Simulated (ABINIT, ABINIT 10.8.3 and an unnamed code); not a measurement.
**Cu2O (Cuprite): one GW calculation in two programs**

Wanted: a cross-check of GW on Cu2O (Cuprite) between programs and kinds of potentials.

Main program and level: ABINIT 10.8.3 and the unnamed code; LDA and many-body steps on it, plane waves.

The database entry behind the starting cell differs from later determinations by our own check (0.1 to 0.3 % short, probably kX units), so it need not match the best structure at ambient conditions.

In doubt: a PseudoDojo file used here is known to give poor structures and forces, which bears on pressures, cells, forces and phonons.

### 1. The starting structure

It takes space group Pn-3m (No. 224, cubic). The conventional cell has a = 4.260 Å, b = 4.260 Å, c = 4.260 Å, α = 90.00°, β = 90.00°, γ = 90.00°. Nearest to Cu lie 2 O at 1.84 Å. Nearest to O lie 4 Cu at 1.84 Å. Farther neighbours and most contacts between anions are not listed.

Structure file:

```cif
data_structure
_symmetry_space_group_name_H-M 'P 1'
_symmetry_Int_Tables_number 1
_cell_length_a 4.2600
_cell_length_b 4.2600
_cell_length_c 4.2600
_cell_angle_alpha 90.000
_cell_angle_beta 90.000
_cell_angle_gamma 90.000
_cell_volume 77.31
loop_
_atom_site_label
_atom_site_type_symbol
_atom_site_fract_x
_atom_site_fract_y
_atom_site_fract_z
_atom_site_occupancy
Cu1 Cu 0.25000 0.25000 0.25000 1
Cu2 Cu 0.25000 0.75000 0.75000 1
Cu3 Cu 0.75000 0.75000 0.25000 1
Cu4 Cu 0.75000 0.25000 0.75000 1
O5 O 0.00000 0.00000 0.00000 1
O6 O 0.50000 0.50000 0.50000 1
```

The cell and positions come from the Crystallography Open Database and are kept as given unless a step says otherwise.

### 2. Empty states on the mesh, 4×4×4 mesh, 437 bands

This step: ABINIT 10.8.3; DFT, LDA, plane waves, norm-conserving pseudopotentials.

The sums over transitions need many empty states on a uniform mesh; this step solves for them.

Input file run.abi:

```
acell 3*1.0 Angstrom
rprim 
  4.260000000000 0.000000000000 0.000000000000
  0.000000000000 4.260000000000 0.000000000000
  0.000000000000 0.000000000000 4.260000000000
ntypat 2
znucl 29 8
natom 6
typat 1 1 1 1 2 2
xred 
  0.250000000000 0.250000000000 0.250000000000
  0.250000000000 0.750000000000 0.750000000000
  0.750000000000 0.750000000000 0.250000000000
  0.750000000000 0.250000000000 0.750000000000
  0.000000000000 0.000000000000 0.000000000000
  0.500000000000 0.500000000000 0.500000000000
pp_dirpath "pseudos"
pseudos "Cu.upf, O.upf"
ecut 38
ngkpt 4 4 4
nshiftk 1
shiftk 0 0 0
kptopt 1
chksymbreak 0
iscf -2
irdden 1
istwfk *1
nband 437
nbdbuf 38
tolwfr 1e-09
nstep 60
prtvol 0
indata_prefix "in"
outdata_prefix "out"
tmpdata_prefix "tmp"
```

Started as:

```sh
$ OMP_NUM_THREADS=1 mpirun -n 16 abinit run.abi > log
```

Numbers of over 12 decimals in the logs are rounded to 6 here.

The program printed:

```text
.Version 10.8.3 of ABINIT. v10.8.2 released Aug 2026.

 Symmetries : space group Pn -3 m (#224); Bravais cP (primitive cubic)
[... echo of the input left out ...]
== DATASET  1 ==================================================================
-   mpi_nproc: 16, omp_nthreads: 1 (-1 if OMP is not activated)
-    --> not optimal distribution: autoparal keyword recommended in input file <--

--- !DatasetInfo
iteration_state: {dtset: 1, }
dimensions: {natom: 6, nkpt: 10, mband: 437, nsppol: 1, nspinor: 1, nspden: 1, mpw: 5904, }
cutoff_energies: {ecut:  38.0, pawecutdg:  -1.0, }
[...]
5.91735    5.92447    5.92447    5.92448    5.92698    5.92702    5.94193    5.94194
   5.94195    5.94196    5.94197    5.94218    5.96728    5.96737    5.96912    5.97821
   5.97873    5.99000    5.99178    6.00097    6.00956
 prteigrs : prtvol=0 or 1, do not print more k-points.

== END DATASET(S) ==============================================================
================================================================================

 -outvars: echo values of variables after computation  --------
            nband         437
             nkpt          10
          spgroup         224
 [... the other variables as echoed above ...]

 Calculation completed.
```

Elapsed: 5.5 min, on 16 MPI ranks of Arm Neoverse N1, shared host; peak memory 1.5 GiB.

This step gave:

```yaml
gap: 0.5080 eV
k_of_the_valence_top: 0, 0, 0
k_of_the_conduction_bottom: 0, 0, 0
least_direct_gap: 0.5080 eV
k_points_computed: 10
lowest_point_of_the_top_converged_band_above_the_valence_top: 149.0471 eV
```

On this mesh the gap is 0.508 eV.

The density comes from a self-consistent run that is not shown.

### 3. Screening, 4×4×4 mesh, 188 bands, screening to 141.5 eV

The RPA dielectric matrix is built and inverted for each q.

This step: RPA screening on LDA, plane waves, norm-conserving pseudopotentials.

Edit run.abi of step 2 so:

```diff
@@ -24,10 +24,11 @@
 chksymbreak 0
-iscf -2
-irdden 1
 istwfk *1
-nband 437
-nbdbuf 38
-tolwfr 1e-09
-nstep 60
-prtvol 0
+occopt 1
+irdwfk 1
+optdriver 3
+nband 188
+ecuteps 5.2
+inclvkb 2
+awtr 1
+symchi 1
 indata_prefix "in"
```

The program printed:

```text
.Version 10.8.3 of ABINIT. v10.8.2 released Aug 2026.

 Symmetries : space group Pn -3 m (#224); Bravais cP (primitive cubic)
[... echo of the input left out ...]
== DATASET  1 ==================================================================
-   mpi_nproc: 16, omp_nthreads: 1 (-1 if OMP is not activated)

--- !DatasetInfo
iteration_state: {dtset: 1, }
dimensions: {natom: 6, nkpt: 10, mband: 188, nsppol: 1, nspinor: 1, nspden: 1, mpw: 5904, }
cutoff_energies: {ecut:  38.0, pawecutdg:  -1.0, }
electrons: {nelect:   8.80000000E+01, charge:   0.00000000E+00, occopt:   1.00000000E+00, tsmear:   1.00000000E-02, }

 SCREENING: Calculation of the susceptibility and dielectric matrices

 Based on a program developped by R.W. Godby, V. Olevano, G. Onida, and L. Reining.
 Incorporated in ABINIT by V. Olevano, G.-M. Rignanese, and M. Torrent.
.Using double precision arithmetic ; gwpc =  8

[... cell and pseudopotentials left out ...]
--------------------------------------------------------------------------------

 ==== K-mesh for the wavefunctions ====
 Number of points in the irreducible wedge :    10
[... list of points left out ...]
 Together with 48 symmetry operations and time-reversal symmetry
 yields    64 points in the full Brillouin Zone.

 ==== Q-mesh for the screening function ====
 Number of points in the irreducible wedge :    10
[... list of points left out ...]
 Together with 48 symmetry operations and time-reversal symmetry
 yields    64 points in the full Brillouin Zone.

 setmesh: FFT mesh size selected  =    32x   32x   32
          total number of points  =        32768

 vcoul_init : cutoff-mode = AUXILIARY_FUNCTION
 q-points for optical limit:   1
     1)      0.000010    0.000020    0.000030

- screening: taking advantage of time-reversal symmetry
- Maximum band index for partially occupied states nbvw = 44
- Remaining bands to be divided among processors   nbcw = 144
- Number of bands treated by each node ~9

 Number of electrons calculated from density =   88.0000; Expected =   88.0000
 average of density, n =  0.168678
 r_s =    1.1228
 omega_plasma =   39.6172 [eV]

 calculating chi0 at frequencies [eV] :
  1    0.000000E+00    0.000000E+00
  2    0.000000E+00    3.961724E+01

--------------------------------------------------------------------------------
  q-point number  1        q = ( 0.000000, 0.000000, 0.000000) [r.l.u.]
--------------------------------------------------------------------------------
[... chi0 elements left out ...]
 For q-point:  0.000010 0.000020 0.000030
  dielectric constant =  11.4050
  dielectric constant without local fields =  12.0854

  Average fulfillment of the sum rule on Im[epsilon] for q-point    1 :     39.80  [%]
[... wings left out ...]
  q-point number  2        q = ( 0.250000, 0.000000, 0.000000) [r.l.u.]
--------------------------------------------------------------------------------
[... chi0 elements left out ...]
  Average fulfillment of the sum rule on Im[epsilon] for q-point    2 :     47.44  [%]

 [... 8 further q-points ...]
```

The job ended after 5.1 min (16 MPI ranks; peak memory 7.1 GiB).

Numbers from this step:

| Quantity | Value |
| --- | --- |
| ε∞ with local fields, on this mesh, along the program's q direction | 11.40 |
| the same without local fields | 12.09 |
| plasma frequency | 39.62 eV |
| plane waves in the screening matrix | 305 |

Local fields lower ε∞ by 6 %.

### 4. ABINIT, norm-conserving, Godby-Needs plasmon pole

The self-energy is evaluated for the states that the input lists, and the levels follow from it, in one-shot runs by the linearised quasiparticle equation.

This step: G0W0 on LDA, plane waves, norm-conserving pseudopotentials.

Edit run.abi of step 3 so:

```diff
@@ -27,8 +27,15 @@
 irdwfk 1
-optdriver 3
+optdriver 4
 nband 188
+gwcalctyp 0
+ecutsigx 38
+symsigma 1
+nkptgw 1
+kptgw 
+  0.0000000000 0.0000000000 0.0000000000
+bdgw 
+  42 47
 ecuteps 5.2
-inclvkb 2
-awtr 1
-symchi 1
+irdscr 1
+ppmodel 1
 indata_prefix "in"
```

The program printed:

```text
.Version 10.8.3 of ABINIT. v10.8.2 released Aug 2026.

 Symmetries : space group Pn -3 m (#224); Bravais cP (primitive cubic)
[... echo of the input left out ...]
== DATASET  1 ==================================================================
-   mpi_nproc: 16, omp_nthreads: 1 (-1 if OMP is not activated)

--- !DatasetInfo
iteration_state: {dtset: 1, }
dimensions: {natom: 6, nkpt: 10, mband: 188, nsppol: 1, nspinor: 1, nspden: 1, mpw: 5904, }
cutoff_energies: {ecut:  38.0, pawecutdg:  -1.0, }
electrons: {nelect:   8.80000000E+01, charge:   0.00000000E+00, occopt:   1.00000000E+00, tsmear:   1.00000000E-02, }

 SIGMA: Calculation of the GW corrections

 Based on a program developped by R.W. Godby, V. Olevano, G. Onida, and L. Reining.
 Incorporated in ABINIT by V. Olevano, G.-M. Rignanese, and M. Torrent.
.Using double precision arithmetic ; gwpc =  8

[... cell and pseudopotentials left out ...]
--------------------------------------------------------------------------------

 ==== K-mesh for the wavefunctions ====
 Number of points in the irreducible wedge :    10
[... list of points left out ...]
 Together with 48 symmetry operations and time-reversal symmetry
 yields    64 points in the full Brillouin Zone.

 ==== Q-mesh for screening function ====
 Number of points in the irreducible wedge :    10
[... list of points left out ...]
 Together with 48 symmetry operations and time-reversal symmetry
 yields    64 points in the full Brillouin Zone.

 vcoul_init : cutoff-mode = AUXILIARY_FUNCTION
 q-points for optical limit:   1
     1)      0.000010    0.000020    0.000030
 setmesh: FFT mesh size selected  =    48x   48x   48
          total number of points  =       110592

 Number of electrons calculated from density =   88.0000; Expected =   88.0000
 average of density, n =  0.168678
 r_s =    1.1228
 omega_plasma =   39.6172 [eV]

 === KS Band Gaps ===
  >>>> For spin  1
   Minimum direct gap =   0.5079 [eV], located at k-point      :   0.0000  0.0000  0.0000
   Fundamental gap    =   0.5079 [eV], Top of valence bands at :   0.0000  0.0000  0.0000
                                       Bottom of conduction at :   0.0000  0.0000  0.0000
 SIGMA fundamental parameters:
 PLASMON POLE MODEL  1
 number of plane-waves for SigmaX                 5743
 number of plane-waves for SigmaC and W            305
 number of plane-waves for wavefunctions          5743
 number of bands                                   188
 number of independent spin polarizations            1
 number of spinorial components                      1
 number of k-points in IBZ                          10
 number of q-points in IBZ                          10
 number of symmetry operations                      48
 number of k-points in BZ                           64
 number of q-points in BZ                           64
 number of frequencies for dSigma/dE                 9
 frequency step for dSigma/dE [eV]                0.25
 number of omega for Sigma on real axis              0
 max omega for Sigma on real axis  [eV]           0.00
 zcut for avoiding poles [eV]                     0.10

 EPSILON^-1 parameters (SCR file):
 dimension of the eps^-1 matrix on file            305
 dimension of the eps^-1 matrix used               305
 number of plane-waves for wavefunctions          5743
 number of bands                                   188
 number of q-points in IBZ                          10
 number of frequencies                               2
 number of real frequencies                          1
 number of imag frequencies                          1

 matrix elements of self-energy operator (all in [eV])

 Perturbative Calculation

--- !SelfEnergy_ee
iteration_state: {dtset: 1, }
kpoint     : [   0.000,    0.000,    0.000, ]
spin       : 1
KS_gap     :    0.508
QP_gap     :    1.378
Delta_QP_KS:    0.870
data: !SigmaeeData |
     Band     E0 <VxcDFT>   SigX SigC(E0)      Z dSigC/dE  Sig(E)    E-E0       E
       42   5.725 -29.288 -35.274   6.079   0.753  -0.329 -29.218   0.070   5.795
       43   5.725 -29.288 -35.274   6.079   0.753  -0.329 -29.218   0.070   5.795
       44   5.725 -29.288 -35.274   6.079   0.753  -0.329 -29.218   0.070   5.795
       45   6.232 -27.936 -25.506  -1.194   0.760  -0.315 -26.996   0.940   7.173
       46   6.919 -10.402  -6.506  -3.550   0.823  -0.215 -10.117   0.285   7.204
       47   6.919 -10.402  -6.506  -3.550   0.823  -0.215 -10.117   0.285   7.204

== END DATASET(S) ==============================================================
================================================================================

 -outvars: echo values of variables after computation  --------
           etotal      0.0000000000E+00
            nband         188
             nkpt          10
          spgroup         224
 [... the other variables as echoed above ...]

 Calculation completed.
```

It took 12 s on 16 MPI ranks; peak memory 3.6 GiB; 3 min of CPU time.

This step gave:

```yaml
g0w0_gap_on_the_points_computed: 1.378 eV
starting_gap_on_the_mesh: 0.5080 eV
k_of_the_valence_top: 0, 0, 0
k_of_the_conduction_bottom: 0, 0, 0
z_at_the_valence_top: 0.753
z_at_the_conduction_bottom: 0.76
least_direct_g0w0_gap_on_the_computed_points: 1.378 eV
```

The gap on the mesh goes from 0.51 eV to 1.38 eV, a correction of +0.87 eV.

### 5. Screening, 4×4×4 mesh, 188 bands, screening to 141.5 eV

This step: RPA screening on LDA, plane waves, norm-conserving pseudopotentials.

Edit run.abi of step 4 so:

```diff
@@ -27,15 +27,14 @@
 irdwfk 1
-optdriver 4
+optdriver 3
 nband 188
-gwcalctyp 0
-ecutsigx 38
-symsigma 1
-nkptgw 1
-kptgw 
-  0.0000000000 0.0000000000 0.0000000000
-bdgw 
-  42 47
 ecuteps 5.2
-irdscr 1
-ppmodel 1
+inclvkb 2
+awtr 1
+symchi 1
+gwcalctyp 2
+nfreqre 16
+freqremax 40 eV
+nfreqim 8
+spmeth 1
+nomegasf 120
 indata_prefix "in"
```

The program printed:

```text
.Version 10.8.3 of ABINIT. v10.8.2 released Aug 2026.

 Symmetries : space group Pn -3 m (#224); Bravais cP (primitive cubic)
[... echo of the input left out ...]
== DATASET  1 ==================================================================
-   mpi_nproc: 16, omp_nthreads: 1 (-1 if OMP is not activated)

--- !DatasetInfo
iteration_state: {dtset: 1, }
dimensions: {natom: 6, nkpt: 10, mband: 188, nsppol: 1, nspinor: 1, nspden: 1, mpw: 5904, }
cutoff_energies: {ecut:  38.0, pawecutdg:  -1.0, }
electrons: {nelect:   8.80000000E+01, charge:   0.00000000E+00, occopt:   1.00000000E+00, tsmear:   1.00000000E-02, }

 SCREENING: Calculation of the susceptibility and dielectric matrices

 Based on a program developped by R.W. Godby, V. Olevano, G. Onida, and L. Reining.
 Incorporated in ABINIT by V. Olevano, G.-M. Rignanese, and M. Torrent.
.Using double precision arithmetic ; gwpc =  8

[... cell and pseudopotentials left out ...]
--------------------------------------------------------------------------------

 ==== K-mesh for the wavefunctions ====
 Number of points in the irreducible wedge :    10
[... list of points left out ...]
 Together with 48 symmetry operations and time-reversal symmetry
 yields    64 points in the full Brillouin Zone.

 ==== Q-mesh for the screening function ====
 Number of points in the irreducible wedge :    10
[... list of points left out ...]
 Together with 48 symmetry operations and time-reversal symmetry
 yields    64 points in the full Brillouin Zone.

 setmesh: FFT mesh size selected  =    32x   32x   32
          total number of points  =        32768

 vcoul_init : cutoff-mode = AUXILIARY_FUNCTION
 q-points for optical limit:   1
     1)      0.000010    0.000020    0.000030

- screening: taking advantage of time-reversal symmetry
- Maximum band index for partially occupied states nbvw = 44
- Remaining bands to be divided among processors   nbcw = 144
- Number of bands treated by each node ~9

 Number of electrons calculated from density =   88.0000; Expected =   88.0000
 average of density, n =  0.168678
 r_s =    1.1228
 omega_plasma =   39.6172 [eV]

 calculating chi0 at frequencies [eV] :
  1    0.000000E+00    0.000000E+00
  2    2.666667E+00    0.000000E+00
  3    5.333333E+00    0.000000E+00
[...]
23    0.000000E+00    1.008982E+02
 24    0.000000E+00    1.420658E+02

--------------------------------------------------------------------------------
  q-point number  1        q = ( 0.000000, 0.000000, 0.000000) [r.l.u.]
--------------------------------------------------------------------------------
[... chi0 elements left out ...]
  [... further frequencies ...]

 No. of calculated frequencies >  15, stop printing
 For q-point:  0.000010 0.000020 0.000030
  dielectric constant =  11.6459
  dielectric constant without local fields =  12.3810

  Average fulfillment of the sum rule on Im[epsilon] for q-point    1 :     39.80  [%]
[... wings left out ...]
  q-point number  2        q = ( 0.250000, 0.000000, 0.000000) [r.l.u.]
--------------------------------------------------------------------------------
[... chi0 elements left out ...]
  [... further frequencies ...]

 No. of calculated frequencies >  15, stop printing
  Average fulfillment of the sum rule on Im[epsilon] for q-point    2 :     47.45  [%]

 [... 8 further q-points ...]
```

Elapsed: 9.2 min, on 16 MPI ranks; peak memory 9.3 GiB.

This step gave:

| Quantity | Value |
| --- | --- |
| ε∞ with local fields, on this mesh, along the program's q direction | 11.65 |
| the same without local fields | 12.38 |
| plasma frequency | 39.62 eV |
| plane waves in the screening matrix | 305 |

(Part 1 of 2 ends here.)

[Paths, hosts, dates, memory and timing lines, banners, echoed tables and standing remarks are left out of the program output.]

[Logs are printed without paths, hosts, clocks, repeated set-up lines and the standing remarks that a program may print on its own settings, such as how far it seeks lower states.]

[Runs of the session that timed out or met a known fault of the program may be left out.]

[Hosts, paths, dates, database ids (printed as entryN), source tags and the programs' standing remarks are cut or masked in the printed files.]

[G0W0 gaps are taken among the corrected bands and points alone; a level outside them can change the order at an edge.]

[Where the unnamed code stands beside ABINIT at settings called matched, ABINIT's density can come from a denser mesh and the files from another edition; pairs whose starting gaps differed by over 0.03 eV were left out, so agreement reads better than it is.]
